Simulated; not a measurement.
**The self-interstitial Br_i (9-fold void) in SrBr2 (Pnma) at charge 0**

Aim: the structure, spin and electronic states of Br_i (9-fold void) in SrBr2 (Pnma) with charge 0. The model is a cell of 48 host atoms with 1 Br put in.

Program: an electronic-structure code. Level of theory: plane-wave PAW DFT, PBEsol; relaxation and single points of a defect supercell. Results are calculated unless marked as measured.

### 1. Starting point

The cell holds 49 atoms: 16 Sr and 33 Br. Cell: a = 14.399 Å, b = 14.399 Å, c = 14.399 Å, α = 77.5°, β = 142.0°, γ = 115.3°. It derives from SrBr2 (space group Pnma). Nearest the centre at fractional (0.560, 0.608, 0.298): Br49 at 0.00 Å, Br46 at 3.05 Å, Br48 at 3.05 Å, Sr8 at 3.07 Å, Sr6 at 3.07 Å, Br18 at 3.09 Å, Br20 at 3.09 Å, Br36 at 3.14 Å.

The host's dielectric constants go in as inputs: (3.26, 3.26, 3.29) for the electrons alone, (6.43, 6.55, 6.35) with the ions, computed on the host (DFPT, PBEsol).

The cell's shortest repeat is 9.4 Å.

The run is spin-polarised, with the moment locked to 1 μB.

### 2. Geometry, PBEsol

The atoms start from small random displacements, which break the site symmetry. Forces are taken at the zone centre alone. The electron count is odd, so at least one spin is unpaired; this run locks the moment at 1 μB.

q0_M1.relax/input.yaml reads:

```yaml
crystal:
  lattice:
    - [-11.22793369, 4.68531584, 7.70129138]
    - [11.22793369, -4.68531584, 7.70129138]
    - [11.22793369, 4.68531584, -7.70129138]
  atoms:
    - { symbol: Sr, position: [0.19314351, 0.48405611, 0.5409126] }
    - { symbol: Sr, position: [0.19314351, 0.98405611, 0.0409126] }
    - { symbol: Sr, position: [0.69314351, 0.48405611, 0.0409126] }
    - { symbol: Sr, position: [0.69314351, 0.98405611, 0.5409126] }
    - { symbol: Sr, position: [0.30685649, 0.01594389, 0.4590874] }
    - { symbol: Sr, position: [0.30685649, 0.51594389, 0.9590874] }
    - { symbol: Sr, position: [0.80685649, 0.01594389, 0.9590874] }
    - { symbol: Sr, position: [0.80685649, 0.51594389, 0.4590874] }
    - { symbol: Sr, position: [0.30685649, 0.3477691, 0.2909126] }
    - { symbol: Sr, position: [0.30685649, 0.8477691, 0.7909126] }
    - { symbol: Sr, position: [0.80685649, 0.3477691, 0.7909126] }
    - { symbol: Sr, position: [0.80685649, 0.8477691, 0.2909126] }
    - { symbol: Sr, position: [0.19314351, 0.1522309, 0.7090874] }
    - { symbol: Sr, position: [0.19314351, 0.6522309, 0.2090874] }
    - { symbol: Sr, position: [0.69314351, 0.1522309, 0.2090874] }
    - { symbol: Sr, position: [0.69314351, 0.6522309, 0.7090874] }
    - { symbol: Br, position: [0.18381486, 0.00404353, 0.57022866] }
    - { symbol: Br, position: [0.18381486, 0.50404353, 0.07022866] }
    - { symbol: Br, position: [0.68381486, 0.00404353, 0.07022866] }
    - { symbol: Br, position: [0.68381486, 0.50404353, 0.57022866] }
    - { symbol: Br, position: [0.31618514, 0.49595647, 0.42977134] }
    - { symbol: Br, position: [0.31618514, 0.99595647, 0.92977134] }
    - { symbol: Br, position: [0.81618514, 0.49595647, 0.92977134] }
    - { symbol: Br, position: [0.81618514, 0.99595647, 0.42977134] }
    - { symbol: Br, position: [0.43496166, 0.37241774, 0.18745608] }
    - { symbol: Br, position: [0.43496166, 0.87241774, 0.68745608] }
    - { symbol: Br, position: [0.93496166, 0.37241774, 0.68745608] }
    - { symbol: Br, position: [0.93496166, 0.87241774, 0.18745608] }
    - { symbol: Br, position: [0.18381486, 0.1135862, 0.17977134] }
    - { symbol: Br, position: [0.18381486, 0.6135862, 0.67977134] }
    - { symbol: Br, position: [0.68381486, 0.1135862, 0.67977134] }
    - { symbol: Br, position: [0.68381486, 0.6135862, 0.17977134] }
    - { symbol: Br, position: [0.06503834, 0.25249442, 0.43745608] }
    - { symbol: Br, position: [0.06503834, 0.75249442, 0.93745608] }
    - { symbol: Br, position: [0.56503834, 0.25249442, 0.93745608] }
    - { symbol: Br, position: [0.56503834, 0.75249442, 0.43745608] }
    - { symbol: Br, position: [0.06503834, 0.12758226, 0.81254392] }
    - { symbol: Br, position: [0.06503834, 0.62758226, 0.31254392] }
    - { symbol: Br, position: [0.56503834, 0.12758226, 0.31254392] }
    - { symbol: Br, position: [0.56503834, 0.62758226, 0.81254392] }
    - { symbol: Br, position: [0.31618514, 0.3864138, 0.82022866] }
    - { symbol: Br, position: [0.31618514, 0.8864138, 0.32022866] }
    - { symbol: Br, position: [0.81618514, 0.3864138, 0.32022866] }
    - { symbol: Br, position: [0.81618514, 0.8864138, 0.82022866] }
    - { symbol: Br, position: [0.43496166, 0.24750558, 0.56254392] }
    - { symbol: Br, position: [0.43496166, 0.74750558, 0.06254392] }
    - { symbol: Br, position: [0.93496166, 0.24750558, 0.06254392] }
    - { symbol: Br, position: [0.93496166, 0.74750558, 0.56254392] }
  supercell: [1, 1, 1]
  defects:
    - { interstitial: { symbol: Br, position: [0.560456, 0.60816, 0.297704] } }
basis:
  ecutwfc: 420
  xc_grid: 2
hamiltonian:
  xc: pbesol
kpoints:
  mp_grid: { grid: [1, 1, 1] }
magnetization:
  spin_polarized: true
  initial_magnetization: 1
  spin_locking: { lock_magnetization: hard }
scf:
  occupations: { method: fixed }
  max_iter: 80
output:
  forces: true
  charged_corrections: { epsilon: [3.26, 3.26, 3.29], static_epsilon: [6.43, 6.55, 6.35] }
relax:
  f_tol: 0.03
  max_steps: 80
  random_displacement: { seed: 417 }
checkpoint:
  write: "../q0_M1.relax.run"
  compress: false
  write_wavefunctions: true
  write_every: 100000
```

Launch:

```sh
$ dft run input.yaml --threads 4 --pin off --max-ram 6594MiB --backend cpu --events-out ev --progress --plain --runs-dir out
```

Numbers of over 12 decimals in the logs are rounded to 6 here.

The log of the run:

```text
[... repeated set-up lines and file paths are left out, and long positions are rounded to six places ...]
Engine: dft, aarch64-unknown-linux-gnu
Pseudopotentials: kind: paw
Pseudopotential: Sr, paw, valence charge 10, recommended cutoff 420 eV (normal), Sr.paw
Pseudopotential: Br, paw, valence charge 7, recommended cutoff 420 eV (normal), Br.paw
Functional definition: PBEsol
  exchange = pbesol_x
  correlation = pbesol_c
Crystal: 49 atoms, lattice volume = 1620.549 Å³
Basis set: ecut = 420 eV, 31671 PW (Γ), exchange–correlation on 200×200×200 points (8 copies of the dense FFT grid, shifted against one another)
Bands: 245, of which v1, the nominal top of the filled ones, is band 196 counted from 1 (195 counted from 0)
Symmetry: 1 space group operations
k-points: 1
Non-local potential: Sr, projectors of the file, l = 0: 3, l = 1: 2, l = 2: 2
Non-local potential: Br, projectors of the file, l = 0: 2, l = 1: 2, l = 2: 2
PAW form: soft (Blöchl's): semilocal exchange-correlation on the pseudo side does not see the compensation charge
PAW frozen core: Sr, regenerated for the run's functional, and the local potential with it (the file was generated under x = pbe(κ = 0.804, μ = 0.219515), c = pbe(β = 0.066725))
PAW frozen core: Br, regenerated for the run's functional, and the local potential with it (the file was generated under x = pbe(κ = 0.804, μ = 0.219515), c = pbe(β = 0.066725))
PAW one-centre angular grid: Sr, 110 points (default); XC on 64 Gauss nodes
PAW one-centre angular grid: Br, 110 points (default); XC on 64 Gauss nodes
Initial density: superposition of atomic densities (chi_scale 0.1, normalization cell, long waves kept (reshape's long-wave potential 0.18 eV rms))
Starting moments: Σ|m| = 1 μB on 49 of 49 sites
Initial wavefunctions: pseudopotential atomic-orbital guess
Functional: x = pbesol(κ = 0.804, μ = 0.123457), c = pbesol(β = 0.046)
SCF iter   1: F=—  HF=-146302.979065 eV  |F-HF|=—  |Δ(HF+E_count)|=         —  Δρ=2.02e-2 (↑1.88e-2 ↓2.02e-2)  dr2=6.64e1  dr2_m=1.29e-1  M=1.000 μB ∫|m|=1.038 μB  β_m=0.30  ethr=3.10e-3  ⟨swp⟩=9.0  Hψ=2262  notcnv=0  defer=98
preconditioner: auto → Resta (q_TF=auto, 2.153 Å⁻¹)  ε∞=5.1  [insulator: Δε(μ)=0.476 eV  Ē_g=6.431 eV  n_scr=264 (ndim 8)  ℏωp=13.0 eV  f_vac=0.012  ε∞_Penn≈5.1]
spin=Collinear: Resta preconditioning applied to the charge; magnetization (m = ρ↑ − ρ↓) channel mixes plain (no charge-response kernel on spin).
SCF iter   2: F=—  HF=-146290.029008 eV  |F-HF|=—  |Δ(HF+E_count)|=    1.30e1  Δρ=1.28e-2 (↑1.20e-2 ↓1.28e-2)  dr2=2.84e1  dr2_m=6.77e-2  M=1.000 μB ∫|m|=1.104 μB  β_m=0.56  ethr=3.10e-3  ⟨swp⟩=4.5  Hψ=777  notcnv=0  defer=94
SCF iter   3: F=—  HF=-146279.940660 eV  |F-HF|=—  |Δ(HF+E_count)|=    1.01e1  Δρ=3.28e-3 (↑3.17e-3 ↓3.28e-3)  dr2=1.52e0  dr2_m=3.63e-3  M=1.000 μB ∫|m|=1.095 μB  β_m=0.77  ethr=3.10e-3  ⟨swp⟩=6.0  Hψ=899  notcnv=0  defer=95
SCF iter   4: F=—  HF=-146279.725269 eV  |F-HF|=—  |Δ(HF+E_count)|=   2.15e-1  Δρ=1.51e-3 (↑1.19e-3 ↓1.51e-3)  dr2=1.99e-1  dr2_m=2.29e-3  M=1.000 μB ∫|m|=1.101 μB  β_m=0.82  ethr=3.89e-4  ⟨swp⟩=6.0  Hψ=1335  notcnv=0  defer=95
SCF iter   5: F=—  HF=-146279.746031 eV  |F-HF|=—  |Δ(HF+E_count)|=   2.08e-2  Δρ=5.53e-4 (↑3.85e-4 ↓5.53e-4)  dr2=2.52e-2  dr2_m=4.91e-4  M=1.000 μB ∫|m|=1.095 μB  β_m=0.87  ethr=5.08e-5  ⟨swp⟩=3.5  Hψ=678  notcnv=0  defer=95
SCF iter   6: F=—  HF=-146279.760699 eV  |F-HF|=—  |Δ(HF+E_count)|=   1.47e-2  Δρ=3.26e-4 (↑1.77e-4 ↓3.26e-4)  dr2=6.37e-3  dr2_m=2.53e-4  M=1.000 μB ∫|m|=1.089 μB  β_m=0.94  ethr=6.45e-6  ⟨swp⟩=4.5  Hψ=665  notcnv=0  defer=95
SCF iter   7: F=—  HF=-146279.768282 eV  |F-HF|=—  |Δ(HF+E_count)|=   7.58e-3  Δρ=9.71e-5 (↑5.15e-5 ↓9.71e-5)  dr2=5.01e-4  dr2_m=2.14e-5  M=1.000 μB ∫|m|=1.087 μB  β_m=0.94  ethr=1.63e-6  ⟨swp⟩=3.5  Hψ=745  notcnv=0  defer=95
SCF iter   8: F=—  HF=-146279.769268 eV  |F-HF|=—  |Δ(HF+E_count)|=   9.86e-4  Δρ=3.90e-5 (↑2.11e-5 ↓3.90e-5)  dr2=8.09e-5  dr2_m=3.40e-6  M=1.000 μB ∫|m|=1.087 μB  β_m=0.97  ethr=1.28e-7  ⟨swp⟩=2.5  Hψ=675  notcnv=0  defer=95
SCF iter   9: F=—  HF=-146279.769435 eV  |F-HF|=—  |Δ(HF+E_count)|=   1.67e-4  Δρ=1.67e-5 (↑7.49e-6 ↓1.67e-5)  dr2=1.22e-5  dr2_m=6.91e-7  M=1.000 μB ∫|m|=1.087 μB  β_m=0.94  ethr=5.75e-9  ⟨swp⟩=5.0  Hψ=1580  notcnv=0
SCF iter  10: F=-146279.769451 eV  HF=-146279.769450 eV  |F-HF|=1.08e-6  |Δ(HF+E_count)|=   1.50e-5  Δρ=3.74e-6 (↑2.45e-6 ↓3.74e-6)  dr2=8.55e-7  dr2_m=2.70e-8  M=1.000 μB ∫|m|=1.087 μB  ethr=3.12e-9  ⟨swp⟩=4.0  Hψ=1255  notcnv=0
SCF 1 converged in 10 iterations: F = -146279.769451 eV  dr2 = 8.55e-7
  greatest PAW one-centre occupation: 0.986 electrons in one spin orbital (limit 2), on the Sr atom at site 9 (counted from 0), in its partial waves of l = 0
relax step   1: F+E_penalty+E_count = -146279.76945125 eV  Δ(F+E_penalty+E_count) = +0.000e0 eV  max|allowed force component| = 6.182e-1 eV/Å  Δτ_max = 0.0000 Å  (10 SCF iters, dr2 threshold 2.25e-5 eV, accepted)
[... the SCF cycles and remarks between the steps are left out from here to the last step ...]
relax step   2: F+E_penalty+E_count = -146280.32761612 eV  Δ(F+E_penalty+E_count) = -5.582e-1 eV  max|allowed force component| = 2.335e-1 eV/Å  Δτ_max = 0.1957 Å  (7 SCF iters, dr2 threshold 2.39e-5 eV, accepted)
relax step   3: F+E_penalty+E_count = -146280.41417316 eV  Δ(F+E_penalty+E_count) = -8.656e-2 eV  max|allowed force component| = 1.732e-1 eV/Å  Δτ_max = 0.2000 Å  (7 SCF iters, dr2 threshold 3.41e-6 eV, accepted)
relax step   4: F+E_penalty+E_count = -146280.44274045 eV  Δ(F+E_penalty+E_count) = -2.857e-2 eV  max|allowed force component| = 1.073e-1 eV/Å  Δτ_max = 0.0812 Å  (7 SCF iters, dr2 threshold 4.28e-6 eV, accepted)
relax step   5: F+E_penalty+E_count = -146280.45257904 eV  Δ(F+E_penalty+E_count) = -9.839e-3 eV  max|allowed force component| = 6.126e-2 eV/Å  Δτ_max = 0.0312 Å  (5 SCF iters, dr2 threshold 4.41e-6 eV, accepted)
relax step   6: F+E_penalty+E_count = -146280.45427059 eV  Δ(F+E_penalty+E_count) = -1.692e-3 eV  max|allowed force component| = 8.853e-2 eV/Å  Δτ_max = 0.0906 Å  (7 SCF iters, dr2 threshold 1.22e-6 eV, accepted)
relax step   7: F+E_penalty+E_count = -146280.45793886 eV  Δ(F+E_penalty+E_count) = -3.668e-3 eV  max|allowed force component| = 1.832e-2 eV/Å  Δτ_max = 0.0438 Å  (6 SCF iters, dr2 threshold 2.56e-6 eV, accepted)
iter 1 solved again at ethr=2.01e-11 eV; its pass at ethr=3.10e-3 eV (dr2=7.86e-8 eV) is discarded
SCF iter   1: F=—  HF=-146280.457939 eV  |F-HF|=—  |Δ(HF+E_count)|=         —  Δρ=1.06e-6 (↑8.36e-7 ↓1.06e-6)  dr2=7.88e-8  dr2_m=2.64e-9  M=1.000 μB ∫|m|=1.082 μB  β_m=0.30  ethr=2.01e-11  ⟨swp⟩=1.0  Hψ=1196  notcnv=0  defer=95
iter 2 did not close the SCF: its close was put off for a magnetic moment that had not settled (scf_convergence_deferred on its scf_iter line)
SCF iter   2: F=-146280.457939 eV  HF=-146280.457939 eV  |F-HF|=3.61e-8  |Δ(HF+E_count)|=   1.80e-8  Δρ=6.76e-7 (↑6.19e-7 ↓6.76e-7)  dr2=3.37e-8  dr2_m=1.02e-9  M=1.000 μB ∫|m|=1.082 μB  β_m=0.56  ethr=2.01e-11  ⟨swp⟩=3.0  Hψ=1184  notcnv=0
SCF iter   3: F=-146280.457939 eV  HF=-146280.457939 eV  |F-HF|=8.24e-9  |Δ(HF+E_count)|=   3.69e-8  Δρ=2.29e-7 (↑2.21e-7 ↓2.29e-7)  dr2=5.43e-9  dr2_m=7.84e-11  M=1.000 μB ∫|m|=1.082 μB  ethr=8.62e-12  ⟨swp⟩=2.0  Hψ=1259  notcnv=0
SCF 8 converged in 3 iterations: F = -146280.457939 eV  dr2 = 5.43e-9
relax step   8: F+E_penalty+E_count = -146280.45793889 eV  Δ(F+E_penalty+E_count) = -3.070e-8 eV  max|allowed force component| = 1.837e-2 eV/Å  Δτ_max = 0.0000 Å  (3 SCF iters, accepted)
NSCF: frozen V_eff on 1 k-points
the band table was solved once a step of the walk had ended and its energy, with any forces and stress, was formed, with the checks that follow a solve (2670 applications of the Hamiltonian). They found nothing against the state; [...]
SCF converged after 3 iterations
Magnetization: 1.0000 μB (196.0000 up, 195.0000 down)
Absolute magnetization: 1.0653 μB (∫|ρ↑−ρ↓|, with the PAW one-centre terms)
Spin contamination: 0.0014 ħ² per cell (⟨S²⟩ above its minimum at these occupations)
Per-site moments (μB) at R_I (Å): [(4.986598692199057e-5, 1.250962), (2.782125542577808e-5, 1.250734), (4.14527843634783e-5, 1.258111), [... 46 left out ...]
Free energy (F): -146280.457939 eV
Harris-Foulkes:  -146280.457939 eV  (|F-HF|=8.24e-9)
Internal energy: -146280.457939 eV  (E = F + TS)
E sigma→0 (E₀):  -146280.457939 eV
Fermi energy:    3.291831 (↑ 3.291831, ↓ 3.156526) eV
--- Per-component energies (eV) ---
  E_band       = -2445.480887
  E_kinetic    = 8347.115758
  E_local      = -19498.689966  (includes V_loc(G=0)·N_el)
  E_nonlocal   = 5584.102884
  E_hartree    = 5106.106125
  E_xc         = -11399.675165
  E_vxc        = -6039.499174  (∫ρ·V_xc dr)
  E_paw        = -115004.996131  (= ΣΔE_a)
  E_vpaw       = -1050.722758  (= ΣTr[D̂ρ^β])
  E_aug_tail   = -0.000025  (compensation charges beyond the density's cutoff)
  E_ewald      = -19419.615898
  E_core_change = 5.194480  (= ΣΔE_core)
  E_smearing   = -0.000000  (= −TS)
  E_closure    = 0.000000  (closes the sum)
  Σ components = -146280.457939   (vs F -146280.457939, Δ=0.00e0)
--- Forces (eV/Å), atoms counted from 1 ---
  atom   1  Sr     0.00297627     0.00051308     0.00472362
  atom   2  Sr     0.00116903    -0.00200879    -0.00110654
  [... 3 atoms left out ...]
  atom   6  Sr    -0.00640485    -0.00007396     0.00185647
  [... 1 atom left out ...]
  atom   8  Sr    -0.00270367    -0.00166723     0.00346838
  [... 9 atoms left out ...]
  atom  18  Br    -0.00122011     0.00046995    -0.00217296
  [... 1 atom left out ...]
  atom  20  Br    -0.00343094    -0.00335417     0.00092443
  [... 4 atoms left out ...]
  atom  25  Br     0.00166467     0.00034462     0.00627328
  [... 6 atoms left out ...]
  atom  32  Br    -0.00297698    -0.00016542     0.00441824
  [... 3 atoms left out ...]
  atom  36  Br    -0.01348114     0.00109034     0.00284494
  [... 9 atoms left out ...]
  atom  46  Br     0.00556151    -0.00317558     0.00336238
  [... 1 atom left out ...]
  atom  48  Br     0.00360766     0.00490662     0.00206918
  atom  49  Br     0.01836812     0.00134018     0.00136751
  max |Σ_I F_I| component: 3.93e-5 eV/Å
--- Band table (eV) ---
  k-point 0 ↑: bands = ["-30.3202", "-30.2733", "-30.1979", "-30.1853", [... 237 left out ...] "9.6129", "9.6207", "9.6949", "9.7030"]
  k-point 0 ↓: bands = ["-30.3206", "-30.2713", "-30.1979", "-30.1852", [... 237 left out ...] "9.6186", "9.6250", "9.6956", "9.7099"]
--- Relaxed structure (8 steps of the walk, 8 accepted, 0 SCFs on fresh bases) ---
  F+E_penalty+E_count = -146280.45793889 eV   max|allowed force component| = 1.837e-2 eV/Å
  atoms:
    - { symbol: Sr, position: [0.194014, 0.485693, 0.542553] }
    - { symbol: Sr, position: [0.194800, 0.983784, 0.040002] }
    [... 3 atoms left out ...]
    - { symbol: Sr, position: [0.303615, 0.522539, 0.955917] }
    [... 1 atom left out ...]
    - { symbol: Sr, position: [0.817626, 0.522462, 0.469939] }
    [... 9 atoms left out ...]
    - { symbol: Br, position: [0.141146, 0.495693, 0.040102] }
    [... 1 atom left out ...]
    - { symbol: Br, position: [0.706573, 0.495673, 0.605609] }
    [... 4 atoms left out ...]
    - { symbol: Br, position: [0.432182, 0.364705, 0.183442] }
    [... 6 atoms left out ...]
    - { symbol: Br, position: [0.687956, 0.615475, 0.178503] }
    [... 3 atoms left out ...]
    - { symbol: Br, position: [0.564404, 0.750714, 0.436950] }
    [... 9 atoms left out ...]
    - { symbol: Br, position: [0.432982, 0.757152, 0.054778] }
    [... 1 atom left out ...]
    - { symbol: Br, position: [0.953177, 0.757192, 0.574962] }
    - { symbol: Br, position: [0.535685, 0.578803, 0.294157] }
```

The job ended after 2.5 min (4 threads of Arm Neoverse V1, shared host; peak memory 2.7 GiB; 9.9 min of CPU time).

Step by step:

```
step  energy less that of the first step (eV)  largest force component (eV/Å)
   1                                   0.0000                          0.6182
   2                                  -0.5582                          0.2335
   3                                  -0.6447                          0.1732
   4                                  -0.6733                          0.1073
   5                                  -0.6831                          0.0613
   6                                  -0.6848                          0.0885
   7                                  -0.6885                          0.0183
   8                                  -0.6885                          0.0184
```

The atoms that moved most (Å, from the sites as typed, ahead of the random displacement, the mean shift of all atoms taken out):

```
atom      dx      dy      dz  length
Br49  -0.090   0.001  -0.391   0.401
Br20   0.049   0.307  -0.163   0.351
Br18   0.048  -0.306  -0.162   0.350
Sr11  -0.043   0.000  -0.211   0.215
Br46   0.045  -0.095   0.118   0.158
Br48   0.045   0.094   0.118   0.158
Sr10  -0.004   0.000   0.142   0.142
 Sr9   0.064   0.000   0.100   0.119
```

The largest force component ends at 0.0184 eV/Å, within the tolerance of 0.03 eV/Å. The energy fell by 0.69 eV, counted from the randomly displaced start.

Neighbours of Br49 at the end:

```
atom  distance (Å)
Br25         2.952
 Sr6         3.045
 Sr8         3.046
Br18         3.225
Br20         3.225
Br36         3.242
 Sr9         3.416
Br48         3.470
Br46         3.471
Br32         3.499
```

(Continued in part 2 of 2.)

[Logs are printed without paths, hosts, clocks, repeated set-up lines and the standing remarks that a program may print on its own settings, such as how far it seeks lower states.]

[Hosts, paths, dates, database ids (printed as entryN), source tags and the programs' standing remarks are cut or masked in the printed files.]

[A defect's name tells the site on which it was built; relaxed atoms can leave that site.]

[For some hosts the program warned that the k-mesh of the response run may be too coarse for force constants and the static dielectric constant; such warnings are not shown here.]
